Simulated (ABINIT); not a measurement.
Two runs on SiO2 (Stishovite).

The structure is tetragonal, space group P4_2/mnm (No. 136). The conventional cell has a = 4.177 Å, b = 4.177 Å, c = 2.665 Å, α = 90.00°, β = 90.00°, γ = 90.00°. Nearest to Si lie 6 O at 1.76 to 1.81 Å. Nearest to O lie 3 Si at 1.76 to 1.81 Å. Farther neighbours and most contacts between anions are not listed.

```xyz
6
Lattice="4.1773 0.0000 0.0000 0.0000 4.1773 0.0000 0.0000 0.0000 2.6652" Properties=species:S:1:pos:R:3 pbc="T T T"
Si    0.0000    0.0000    0.0000
Si    2.0887    2.0887    1.3326
O     1.2778    1.2778    0.0000
O     0.8108    3.3665    1.3326
O     2.8995    2.8995    0.0000
O     3.3665    0.8108    1.3326
```

The cell and positions come from the Crystallography Open Database and are kept as given unless a step says otherwise.

The first (ABINIT, G0W0 on PBE, norm-conserving files, 4×4×4 mesh, 137 bands, screening to 195.9 eV, Godby-Needs plasmon pole) moved the gap on the mesh from 5.69 eV to 8.02 eV.

**Question.** What gap does the second give (ABINIT, evGW on PBE, norm-conserving files, 4×4×4 mesh, 137 bands, screening to 195.9 eV, Godby-Needs plasmon pole, carried to self-consistency)?

8.86 eV, that is +0.84 eV from the first. Updating W too weakens the screening and widens the gap further.

The 4×4×4 mesh is coarse for this cell, which bears on the long-range parts of exchange and screening.

In the updated screening the q = 0 part is built from Kohn-Sham bands under a rigid shift, the other q from the quasiparticle levels.

Measured cost of this study's runs, whether or not they are used above (ABINIT, PBE, SiO2, 6 atoms, cutoff 36 Ha), all on 8 MPI ranks of Arm Neoverse V2, shared host:

| run | k-mesh | bands | screening cutoff | frequencies | runs | wall time |
| --- | --- | --- | --- | --- | --- | --- |
| SCF | 6×6×8 | – | – | – | 1 | 19 s |
| states at fixed density | 4×4×4 | 145 | – | – | 1 | 67 s |
| screening | 4×4×4 | 137 | 7.2 Ha | plasmon pole | 1 | 61 s |
| G0W0 self-energy | 4×4×4 | 137 | 7.2 Ha | plasmon pole | 1 | 31 s |
| screening, one cycle | 4×4×4 | 137 | 7.2 Ha | plasmon pole | 6 | 13 to 54 s each |
| evGW self-energy, one cycle | 4×4×4 | 137 | 7.2 Ha | plasmon pole | 3 | 9.4 to 9.5 min each |

Each time is that of one step. Some steps read the files of earlier runs, which need not all be listed here.

[Paths, hosts, dates, memory and timing lines, banners, echoed tables and standing remarks are left out of the program output.]

[Logs are printed without paths, hosts, clocks, repeated set-up lines and the standing remarks that a program may print on its own settings, such as how far it seeks lower states.]

[Runs of the session that timed out or met a known fault of the program may be left out.]

[Hosts, paths, dates, database ids (printed as entryN), source tags and the programs' standing remarks are cut or masked in the printed files.]

[G0W0 gaps are taken among the corrected bands and points alone; a level outside them can change the order at an edge.]

[Where the unnamed code stands beside ABINIT at settings called matched, ABINIT's density can come from a denser mesh and the files from another edition; pairs whose starting gaps differed by over 0.03 eV were left out, so agreement reads better than it is.]
